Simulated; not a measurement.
# Magnetic state of GdBr3 from several starts

A self-consistent run ends on one state, which hangs on the start. Several orders of GdBr3 are therefore started and their energies compared.

Main program and level: unnamed code; PBEsol with U = 4.8 eV on Gd f; plane-wave spin-polarised DFT, collinear, default PAW files, self-consistent single point.

In doubt: couplings from runs with rigid moments are approximate, which bears on exchange couplings and what follows from them.

## (1) The structure

The structure is monoclinic, space group C2/m (No. 12). The conventional cell has a = 7.224 Å, b = 12.512 Å, c = 6.840 Å, α = 90.00°, β = 110.60°, γ = 90.00°. Gd has 6 Br at 2.68 to 2.89 Å nearest. Nearest to Br lie 2 Gd at 2.68 Å. Br has 2 Gd at 2.89 Å nearest. Farther neighbours and most contacts between anions are not listed.

## (2) Run 1 (ferro ++)

A self-consistent run from these starting moments shows which magnetic state they lead to.

All moments start parallel, the simplest order.

Contents of input.yaml:

```yaml
crystal:
  lattice:
    - [3.612, -6.256, 0.0]
    - [3.612, 6.256, 0.0]
    - [-2.4065968751, 0.0, 6.4026472245]
  atoms:
    - { symbol: Gd, position: [0.833, 0.167, 0.0], spin: 7.0 }
    - { symbol: Gd, position: [0.167, 0.833, 0.0], spin: 7.0 }
    - { symbol: Br, position: [0.21, 0.21, 0.21] }
    - { symbol: Br, position: [0.79, 0.79, 0.79] }
    - { symbol: Br, position: [0.083, 0.417, 0.75] }
    - { symbol: Br, position: [0.583, 0.917, 0.25] }
    - { symbol: Br, position: [0.917, 0.583, 0.25] }
    - { symbol: Br, position: [0.417, 0.083, 0.75] }
magnetization:
  spin_polarized: true
kpoints:
  mp_grid: { grid: [6, 6, 6] }
hamiltonian:
  xc: pbesol
  hubbard: { sites: [{ species: Gd, l: f, u_eff: 4.8 }] }
scf:
  occupations: { method: fermi_dirac, width: 0.1 }
  lower_state_search: "off"
checkpoint:
  write: ground.run
  compress: false
  write_wavefunctions: false
  write_every: 100000
```

Launch:

```bash
$ dft run input.yaml --threads 4 --pin off --max-ram 8192MiB --backend cpu --events-out ev --progress --plain --runs-dir out
```

Numbers of over 12 decimals in the logs are rounded to 6 here.

What it wrote:

```text
Gd: projections on atomic orbitals take those of the free atom [Kr 4d10] 4f7 5s2 5p6 5d1 6s2, of charge +0.00 (hamiltonian.pseudopotentials.projection_atoms); the dataset's partial waves leave at most 2.5e-4 of an orbital's norm unspanned inside its sphere
Br: projections on atomic orbitals take those of the free atom [Ar 3d10] 4s2 4p5, of charge +0.00 (hamiltonian.pseudopotentials.projection_atoms); the dataset's partial waves leave at most 2.8e-6 of an orbital's norm unspanned inside its sphere
Engine: dft, aarch64-unknown-linux-gnu
Pseudopotentials: kind: paw
Pseudopotential: Gd, paw, valence charge 18, recommended cutoff 420 eV (normal), Gd.paw
Pseudopotential: Br, paw, valence charge 7, recommended cutoff 420 eV (normal), Br.paw
Functional definition: PBEsol
  exchange = pbesol_x
  correlation = pbesol_c
Crystal: 8 atoms, lattice volume = 289.357 Å³
Basis set: ecut = 420 eV, 5623 PW (Γ)
Bands: 56, of which v1, the nominal top of the filled ones, is band 39 counted from 1 (38 counted from 0)
Symmetry: 4 space group operations
Space group: C2/m (ITA 12), of the structure as read, at distance tolerance 6.6e-5 Å
Magnetic group: BNS 12.58 (UNI 65), of the structure as read, at distance tolerance 6.6e-5 Å
k-points: 68 of 216
Non-local potential: Gd, projectors of the file, l = 0: 3, l = 1: 2, l = 2: 2, l = 3: 3
Non-local potential: Br, projectors of the file, l = 0: 2, l = 1: 2, l = 2: 2
PAW form: soft (Blöchl's): semilocal exchange-correlation on the pseudo side does not see the compensation charge
PAW frozen core: Gd, regenerated for the run's functional, and the local potential with it (the file was generated under x = pbe(κ = 0.804, μ = 0.219515), c = pbe(β = 0.066725))
PAW frozen core: Br, regenerated for the run's functional, and the local potential with it (the file was generated under x = pbe(κ = 0.804, μ = 0.219515), c = pbe(β = 0.066725))
PAW one-centre angular grid: Gd, 590 points (default); XC on 64 Gauss nodes
PAW one-centre angular grid: Br, 110 points (default); XC on 64 Gauss nodes
Initial density: superposition of atomic densities (chi_scale 0.1, normalization cell, long waves kept (reshape's long-wave potential 0.05 eV rms))
Starting moments: Σ|m| = 14 μB on 2 of 8 sites
Initial wavefunctions: pseudopotential atomic-orbital guess
Functional: x = pbesol(κ = 0.804, μ = 0.123457), c = pbesol(β = 0.046)
SCF iter   1: F=—  HF=-34912.210142 eV  |F-HF|=—  |Δ(HF+E_count)|=         —  Δρ=3.93e-1 (↑1.40e-1 ↓3.93e-1)  dr2=1.18e3  dr2_m=4.93e1  M=1.974 μB ∫|m|=2.090 μB  β_m=0.30  ethr=3.10e-3  ⟨swp⟩=7.9  Hψ=31666  notcnv=0
preconditioner: auto → Kerker (q_TF=auto, 2.193 Å⁻¹)  [metal: Δε(μ)=0.007 eV  Ē_g=7.949 eV  σ=0.100 eV  W_gap=0.02  n_scr=54 (ndim 8)  ℏωp=17.2 eV  f_vac=0.084  D(μ)=9.97/eV (n_scr^D=72)]
spin=Collinear: Kerker preconditioning applied to the charge; magnetization (m = ρ↑ − ρ↓) channel mixes plain (no charge-response kernel on spin).
SCF iter   2: F=—  HF=-35073.498697 eV  |F-HF|=—  |Δ(HF+E_count)|=    1.61e2  Δρ=4.20e-1 (↑4.20e-1 ↓2.43e-1)  dr2=1.20e3  dr2_m=2.39e1  M=2.490 μB ∫|m|=2.562 μB  β_m=0.30  ethr=3.10e-3  ⟨swp⟩=14.5  Hψ=53013  notcnv=0  defer=810
SCF iter   3: F=—  HF=-34887.552287 eV  |F-HF|=—  |Δ(HF+E_count)|=    1.86e2  Δρ=2.20e-1 (↑1.24e-1 ↓2.20e-1)  dr2=2.40e1  dr2_m=7.78e1  M=14.000 μB ∫|m|=14.268 μB  β_m=1.00  ethr=3.10e-3  ⟨swp⟩=10.4  Hψ=44747  notcnv=8  defer=240
SCF iter   4: F=—  HF=-34864.671120 eV  |F-HF|=—  |Δ(HF+E_count)|=    2.29e1  Δρ=4.66e-2 (↑1.26e-2 ↓4.66e-2)  dr2=4.94e0  dr2_m=1.85e0  M=14.000 μB ∫|m|=14.567 μB  β_m=1.00  ethr=3.10e-3  ⟨swp⟩=6.6  Hψ=22922  notcnv=0  defer=708
SCF iter   5: F=—  HF=-34875.807157 eV  |F-HF|=—  |Δ(HF+E_count)|=    1.11e1  Δρ=1.60e-2 (↑8.30e-3 ↓1.60e-2)  dr2=2.57e0  dr2_m=6.75e-2  M=13.873 μB ∫|m|=13.889 μB  β_m=0.30  ethr=3.10e-3  ⟨swp⟩=5.1  Hψ=24131  notcnv=0  defer=337
Mixer restart at iter 5: flushing history
spin-set hold released at iteration 5 (site moments contracting): the magnetisation degrees of freedom join the quasi-Newton model from the next iteration; the mixer history was flushed
SCF iter   6: F=—  HF=-34882.186009 eV  |F-HF|=—  |Δ(HF+E_count)|=    6.38e0  Δρ=8.24e-3 (↑3.65e-3 ↓8.24e-3)  dr2=5.75e-1  dr2_m=2.03e-2  M=14.000 μB ∫|m|=14.337 μB  β_m=0.59  ethr=3.10e-3  ⟨swp⟩=3.5  Hψ=16389  notcnv=0  defer=433
SCF iter   7: F=—  HF=-34890.873944 eV  |F-HF|=—  |Δ(HF+E_count)|=    8.69e0  Δρ=2.53e-2 (↑1.12e-2 ↓2.53e-2)  dr2=4.39e0  dr2_m=1.48e-1  M=13.942 μB ∫|m|=13.969 μB  β_m=0.51  ethr=7.37e-4  ⟨swp⟩=5.5  Hψ=25718  notcnv=0  defer=353
SCF iter   8: F=—  HF=-34888.948130 eV  |F-HF|=—  |Δ(HF+E_count)|=    1.93e0  Δρ=5.11e-3 (↑1.21e-3 ↓5.11e-3)  dr2=1.67e-1  dr2_m=1.66e-2  M=14.000 μB ∫|m|=14.317 μB  β_m=0.62  ethr=7.37e-4  ⟨swp⟩=4.7  Hψ=20318  notcnv=0  defer=438
SCF iter   9: F=—  HF=-34888.921909 eV  |F-HF|=—  |Δ(HF+E_count)|=   2.62e-2  Δρ=2.31e-3 (↑1.06e-3 ↓2.31e-3)  dr2=6.41e-2  dr2_m=5.07e-3  M=14.000 μB ∫|m|=14.320 μB  β_m=0.81  ethr=2.15e-4  ⟨swp⟩=5.2  Hψ=16199  notcnv=0  defer=270
SCF iter  10: F=—  HF=-34888.928731 eV  |F-HF|=—  |Δ(HF+E_count)|=   6.82e-3  Δρ=8.41e-4 (↑8.41e-4 ↓6.03e-4)  dr2=8.75e-3  dr2_m=1.06e-3  M=14.000 μB ∫|m|=14.309 μB  β_m=0.91  ethr=8.22e-5  ⟨swp⟩=2.2  Hψ=13114  notcnv=0  defer=257
SCF iter  11: F=—  HF=-34888.930850 eV  |F-HF|=—  |Δ(HF+E_count)|=   2.12e-3  Δρ=2.98e-4 (↑1.86e-4 ↓2.98e-4)  dr2=2.28e-3  dr2_m=3.76e-5  M=14.000 μB ∫|m|=14.310 μB  β_m=0.95  ethr=1.12e-5  ⟨swp⟩=2.1  Hψ=13283  notcnv=0  defer=257
SCF iter  12: F=—  HF=-34888.932410 eV  |F-HF|=—  |Δ(HF+E_count)|=   1.56e-3  Δρ=2.97e-4 (↑6.77e-5 ↓2.97e-4)  dr2=3.54e-4  dr2_m=6.94e-5  M=14.000 μB ∫|m|=14.309 μB  β_m=0.98  ethr=2.92e-6  ⟨swp⟩=2.0  Hψ=9876  notcnv=0  defer=256
SCF iter  13: F=—  HF=-34888.932505 eV  |F-HF|=—  |Δ(HF+E_count)|=   9.56e-5  Δρ=1.14e-4 (↑2.84e-5 ↓1.14e-4)  dr2=1.01e-4  dr2_m=7.76e-6  M=14.000 μB ∫|m|=14.310 μB  β_m=0.99  ethr=4.54e-7  ⟨swp⟩=2.4  Hψ=10570  notcnv=0  defer=257
SCF iter  14: F=—  HF=-34888.932516 eV  |F-HF|=—  |Δ(HF+E_count)|=   1.05e-5  Δρ=1.34e-5 (↑1.23e-5 ↓1.34e-5)  dr2=3.96e-6  dr2_m=1.40e-8  M=14.000 μB ∫|m|=14.310 μB  β_m=0.99  ethr=1.29e-7  ⟨swp⟩=2.1  Hψ=12492  notcnv=0  defer=256
SCF iter  15: F=—  HF=-34888.932405 eV  |F-HF|=—  |Δ(HF+E_count)|=   1.11e-4  Δρ=1.34e-5 (↑5.59e-6 ↓1.34e-5)  dr2=9.19e-7  dr2_m=1.80e-7  M=14.000 μB ∫|m|=14.310 μB  β_m=1.00  ethr=5.08e-9  ⟨swp⟩=2.2  Hψ=11237  notcnv=0  defer=256
SCF iter  16: F=-34888.932406 eV  HF=-34888.932406 eV  |F-HF|=1.03e-7  |Δ(HF+E_count)|=   6.47e-7  Δρ=1.63e-6 (↑1.63e-6 ↓1.61e-6)  dr2=6.86e-8  dr2_m=8.63e-11  M=14.000 μB ∫|m|=14.310 μB  ethr=1.28e-10  ⟨swp⟩=13.9  Hψ=41968  notcnv=0
SCF 1 converged in 16 iterations: F = -34888.932406 eV  dr2 = 6.86e-8
  greatest PAW one-centre occupation: 0.998 electrons in one spin orbital (limit 2), on the Gd atom at site 1 (counted from 0), in its partial waves of l = 0
SCF converged after 16 iterations
Magnetization: 14.0000 μB (46.0000 up, 32.0000 down)
Absolute magnetization: 14.3095 μB (∫|ρ↑−ρ↓|, with the PAW one-centre terms)
Spin contamination: 0.0205 ħ² per cell (⟨S²⟩ above its minimum at these occupations)
Per-site moments (μB) at R_I (Å): [(6.954159, 1.106646), (6.954159, 1.106646), (-0.018451, 1.106646), (-0.018451, 1.106646), (-0.021805, 1.190295), (-0.021805, 1.190295), (-0.021805, 1.190295), (-0.021805, 1.190295)]
Free energy (F): -34888.932406 eV
Harris-Foulkes:  -34888.932406 eV  (|F-HF|=1.03e-7)
Internal energy: -34888.932406 eV  (E = F + TS)
E sigma→0 (E₀):  -34888.932406 eV
Entropy (-TS):   -0.000000 eV (-0.000 meV/atom)
Fermi energy:    4.151806 eV
--- Per-component energies (eV) ---
  E_band       = -513.585141
  E_kinetic    = 1607.689909
  E_local      = -8365.375581  (includes V_loc(G=0)·N_el)
  E_nonlocal   = 1004.144710
  E_hartree    = 3340.789210
  E_xc         = -2033.849513
  E_vxc        = -1129.211482  (∫ρ·V_xc dr)
  E_hubbard    = 0.247474  (on-site DFT+U / exact-exchange correction)
  E_vhub       = -33.336810  (the Hubbard potential's part of the band-sum identity)
  E_paw        = -25909.155370  (= ΣΔE_a)
  E_vpaw       = -279.076658  (= ΣTr[D̂ρ^β])
  E_aug_tail   = -0.000001  (compensation charges beyond the density's cutoff)
  E_ewald      = -4535.299208
  E_core_change = 1.875964  (= ΣΔE_core)
  E_smearing   = -0.000000  (= −TS)
  E_closure    = 0.000000  (closes the sum)
  Σ components = -34888.932406   (vs F -34888.932406, Δ=0.00e0)
Occupation matrices written to <dir>
```

Elapsed: 65 s, on 4 threads of Arm Neoverse V2, shared host; peak memory 2 GiB; 4 min of CPU time.

Site moment by atom:

```tsv
atom	site moment (μB)
Gd1	6.95
Gd2	6.95
Br3	-0.02
Br4	-0.02
Br5	-0.02
Br6	-0.02
Br7	-0.02
Br8	-0.02
```

The run ends ferromagnetic, with moments up to 6.95 μB.

## (3) Run 2 (antiferro +−)

Now an order with opposed moments, at the same cutoff and smearing.

Edit input.yaml of step 2 so:

```diff
@@ -7,3 +7,3 @@
     - { symbol: Gd, position: [0.833, 0.167, 0.0], spin: 7.0 }
-    - { symbol: Gd, position: [0.167, 0.833, 0.0], spin: 7.0 }
+    - { symbol: Gd, position: [0.167, 0.833, 0.0], spin: -7.0 }
     - { symbol: Br, position: [0.21, 0.21, 0.21] }
```

What it wrote:

```text
[...]
Crystal: 8 atoms, lattice volume = 289.357 Å³
Basis set: ecut = 420 eV, 5623 PW (Γ)
Bands: 56, of which v1, the nominal top of the filled ones, is band 39 counted from 1 (38 counted from 0)
Symmetry: 2 space group operations
[...]
k-points: 68 of 216 (time reversal used)
[...]
Starting moments: Σ|m| = 14 μB on 2 of 8 sites
Starting magnetic order: antiferromagnet; an inversion exchanges its spin sublattices: spin-degenerate at every k-point
[...]
SCF iter   1: F=—  HF=-34912.370209 eV  |F-HF|=—  |Δ(HF+E_count)|=         —  Δρ=2.95e-1 (↑2.95e-1 ↓2.95e-1)  dr2=1.18e3  dr2_m=4.91e1  M=-0.000 μB ∫|m|=2.217 μB  β_m=0.30  ethr=3.10e-3  ⟨swp⟩=6.1  Hψ=29963  notcnv=0  defer=97
[...]
SCF iter  18: F=-34888.933835 eV  HF=-34888.933835 eV  |F-HF|=7.24e-8  |Δ(HF+E_count)|=   2.28e-7  Δρ=1.59e-6 (↑1.41e-6 ↓1.59e-6)  dr2=4.08e-8  dr2_m=3.43e-10  M=0.000 μB ∫|m|=14.252 μB  ethr=1.28e-10  ⟨swp⟩=15.5  Hψ=42251  notcnv=0
SCF 1 converged in 18 iterations: F = -34888.933835 eV  dr2 = 4.08e-8
[...]
SCF converged after 18 iterations
Magnetization: 0.0000 μB (39.0000 up, 39.0000 down)
Absolute magnetization: 14.2501 μB (∫|ρ↑−ρ↓|, with the PAW one-centre terms)
[...]
Per-site moments (μB) at R_I (Å): [(6.954284, 1.106646), (-6.954284, 1.106646), (-8.586410331772348e-8, 1.106646), (-8.586410313212324e-8, 1.106646), (-9.786501412578981e-5, 1.190295), (-9.786501412594892e-5, 1.190295), (9.756527174875019e-5, 1.190295), (9.756527174972742e-5, 1.190295)]
Free energy (F): -34888.933835 eV
[...]
Internal energy: -34888.933835 eV  (E = F + TS)
E sigma→0 (E₀):  -34888.933835 eV
Entropy (-TS):   -0.000000 eV (-0.000 meV/atom)
Fermi energy:    4.188276 eV
[...]
Occupation matrices written to <dir>
```

Wall time 1.9 min (4 threads); peak memory 2 GiB.

Site moment by atom:

```tsv
atom	site moment (μB)
Gd1	6.95
Gd2	-6.95
Br3	0.00
Br4	0.00
Br5	0.00
Br6	0.00
Br7	0.00
Br8	0.00
```

The run ends antiferromagnetic, with moments up to 6.95 μB, 0.179 meV an atom below the first run in free energy.

## (4) Order 3, typed as antiferro q=(0,1/2,0) +−−+

Wavevectors q are in fractions of the reciprocal vectors of the first cell as typed.

The cell is doubled to 16 atoms to hold this order.

input.yaml, the sections that differ from step 3:

```yaml
crystal:
  lattice:
    - [3.612, -6.256, 0.0]
    - [7.224, 12.512, 0.0]
    - [-2.4065968751, 0.0, 6.4026472245]
  atoms:
    - { symbol: Gd, position: [0.833, 0.0835, 0.0], spin: 7.0 }
    - { symbol: Gd, position: [0.833, 0.5835, 0.0], spin: -7.0 }
    - { symbol: Gd, position: [0.167, 0.4165, 0.0], spin: -7.0 }
    - { symbol: Gd, position: [0.167, 0.9165, 0.0], spin: 7.0 }
    - { symbol: Br, position: [0.21, 0.105, 0.21] }
    - { symbol: Br, position: [0.21, 0.605, 0.21] }
    - { symbol: Br, position: [0.79, 0.395, 0.79] }
    - { symbol: Br, position: [0.79, 0.895, 0.79] }
    - { symbol: Br, position: [0.083, 0.2085, 0.75] }
    - { symbol: Br, position: [0.083, 0.7085, 0.75] }
    - { symbol: Br, position: [0.583, 0.4585, 0.25] }
    - { symbol: Br, position: [0.583, 0.9585, 0.25] }
    - { symbol: Br, position: [0.917, 0.2915, 0.25] }
    - { symbol: Br, position: [0.917, 0.7915, 0.25] }
    - { symbol: Br, position: [0.417, 0.0415, 0.75] }
    - { symbol: Br, position: [0.417, 0.5415, 0.75] }
kpoints:
  mp_grid: { grid: [6, 3, 6] }
# magnetization, hamiltonian, scf, checkpoint: as in step 3
```

What it wrote:

```text
[...]
Crystal: 16 atoms, lattice volume = 578.714 Å³
Basis set: ecut = 420 eV, 11287 PW (Γ)
Bands: 111, of which v1, the nominal top of the filled ones, is band 78 counted from 1 (77 counted from 0)
[... 1 set-up line as in the run before ...]
[...]
k-points: 56 of 108
[...]
Starting moments: Σ|m| = 28 μB on 4 of 16 sites
[...]
Free energy (F): -69777.865389 eV
[...]
Internal energy: -69777.865389 eV  (E = F + TS)
E sigma→0 (E₀):  -69777.865389 eV
Entropy (-TS):   -0.000000 eV (-0.000 meV/atom)
Fermi energy:    4.167656 eV
[...]
Occupation matrices written to <dir>
[key lines of the parts left out:]
SCF converged after 16 iterations
Magnetization: 0.0000 μB (78.0000 up, 78.0000 down)
```

Elapsed: 2.3 min, on 4 threads; peak memory 5.8 GiB.

Site moment by atom:

```tsv
atom	site moment (μB)
Gd1	6.95
Gd2	-6.95
Gd3	-6.95
Gd4	6.95
Br5	-0.02
Br6	0.02
Br7	0.02
Br8	-0.02
Br9	0.00
Br10	0.00
Br11	0.02
Br12	-0.02
Br13	0.00
Br14	0.00
Br15	-0.02
Br16	0.02
```

The run ends antiferromagnetic, with moments up to 6.95 μB.

## (5) Order 4, typed as antiferro q=(0,1/2,0) +−+−

The density is converged from the given moments; the state reached depends on that start.

This order needs a doubled cell of 16 atoms.

Edit input.yaml of step 4 so:

```diff
@@ -8,4 +8,4 @@
     - { symbol: Gd, position: [0.833, 0.5835, 0.0], spin: -7.0 }
-    - { symbol: Gd, position: [0.167, 0.4165, 0.0], spin: -7.0 }
-    - { symbol: Gd, position: [0.167, 0.9165, 0.0], spin: 7.0 }
+    - { symbol: Gd, position: [0.167, 0.4165, 0.0], spin: 7.0 }
+    - { symbol: Gd, position: [0.167, 0.9165, 0.0], spin: -7.0 }
     - { symbol: Br, position: [0.21, 0.105, 0.21] }
```

What it wrote:

```text
[...]
Crystal: 16 atoms, lattice volume = 578.714 Å³
Basis set: ecut = 420 eV, 11287 PW (Γ)
Bands: 111, of which v1, the nominal top of the filled ones, is band 78 counted from 1 (77 counted from 0)
[... 1 set-up line as in the run before ...]
[...]
k-points: 56 of 108
[...]
Starting moments: Σ|m| = 28 μB on 4 of 16 sites
[...]
Free energy (F): -69777.867192 eV
[...]
Internal energy: -69777.867192 eV  (E = F + TS)
E sigma→0 (E₀):  -69777.867192 eV
Entropy (-TS):   -0.000000 eV (-0.000 meV/atom)
Fermi energy:    4.179270 eV
[...]
Occupation matrices written to <dir>
[key lines of the parts left out:]
SCF converged after 16 iterations
Magnetization: 0.0000 μB (78.0000 up, 78.0000 down)
```

Elapsed: 2.5 min, on 4 threads; peak memory 5.8 GiB; 9.8 min of CPU time.

The run ends antiferromagnetic, with moments up to 6.95 μB, 0.149 meV an atom below the first run in free energy.

## (6) The states side by side

Lowest of the starts tried; no proof of the ground state. Ranking, by row:

```tsv
typed order	final state	order kept	energy over the lowest (meV an atom)	energy (meV a magnetic atom)	largest moment (μB)	net moment (μB a cell)	atoms
antiferro +-	antiferromagnetic	yes	0	0	6.954	0	8
antiferro q=(0,1/2,0) +-+-	antiferromagnetic	yes	0.03	0.119	6.954	0	16
antiferro q=(0,1/2,0) +--+	antiferromagnetic	yes	0.143	0.57	6.954	0	16
ferro ++	ferromagnetic	yes	0.179	0.715	6.954	14	8
```

## (7) Against a Heisenberg model

Couplings from a run on the lowest state (rigid moments), the nearest shells, then any above a tenth of the largest J:

```tsv
pair	distance (Å)	mean J (meV)	range within the shell (meV)
Gd–Gd	4.17	-0.0916	0
Gd–Gd	4.18	-0.229	0
Gd–Gd	6.84	-6.3e-4	0
Gd–Gd	7.22	-0.00142	0
Gd–Gd	8.01	-0.00125	0
Gd–Gd	8.33	-0.00188	0
Gd–Gd	8.35	-0.00104	0
Gd–Gd	9.03	-1.5e-4	0
```

With E = −Σ J e·e over ordered pairs, summed pair by pair out to 11.04 Å, the orders cost (meV a magnetic atom):

```tsv
typed order	self-consistent	from the couplings
antiferro +-	0.0	0.0
antiferro q=(0,1/2,0) +-+-	0.1	0.2
antiferro q=(0,1/2,0) +--+	0.6	0.6
ferro ++	0.7	0.8
```

## (8) Summary of results

```json
{
 "lowest state found": "antiferromagnetic (typed antiferro +−)",
 "largest site moment in that state": "6.95 μB",
 "net moment a cell in that state": "0 μB",
 "next state": "antiferromagnetic, 0.119 meV a magnetic atom higher"
}
```

Of the runs that finished, the antiferromagnetic state from the start «antiferro +−» lies lowest, with moments up to 6.95 μB, 0.12 meV a magnetic atom below the next, another antiferromagnetic state. The two lowest states lie so close that the mesh, the functional or spin–orbit coupling could swap them. The moments on Gd change by no more than 1 % between the orders, so they keep their size. The couplings rank the orders as the self-consistent runs do; the largest miss is 0.127 meV, on an order at 0.715 meV.

What this leaves open: Only 4 distinct collinear end states were compared; further patterns, canted and longer-period orders are not in the ranking. The cell is a database entry; whether it is the phase that this substance takes at low temperature was not checked, so the results belong to this structure alone. The program's own search for lower states was off in the run that this rests on. The 4f shell is half filled, so it carries no orbital moment to first order.

[Logs and program files are shortened in this print: banners, set-up blocks, solver, clock and traceback lines can be left out without a mark of their own.]

[Logs are printed without paths, hosts, clocks, repeated set-up lines and the standing remarks that a program may print on its own settings, such as how far it seeks lower states.]

[Hosts, paths, dates, database ids (printed as entryN), source tags and the programs' standing remarks are cut or masked in the printed files.]

[Where a cell is said to come from a database of computed structures, the database is the Materials Project.]
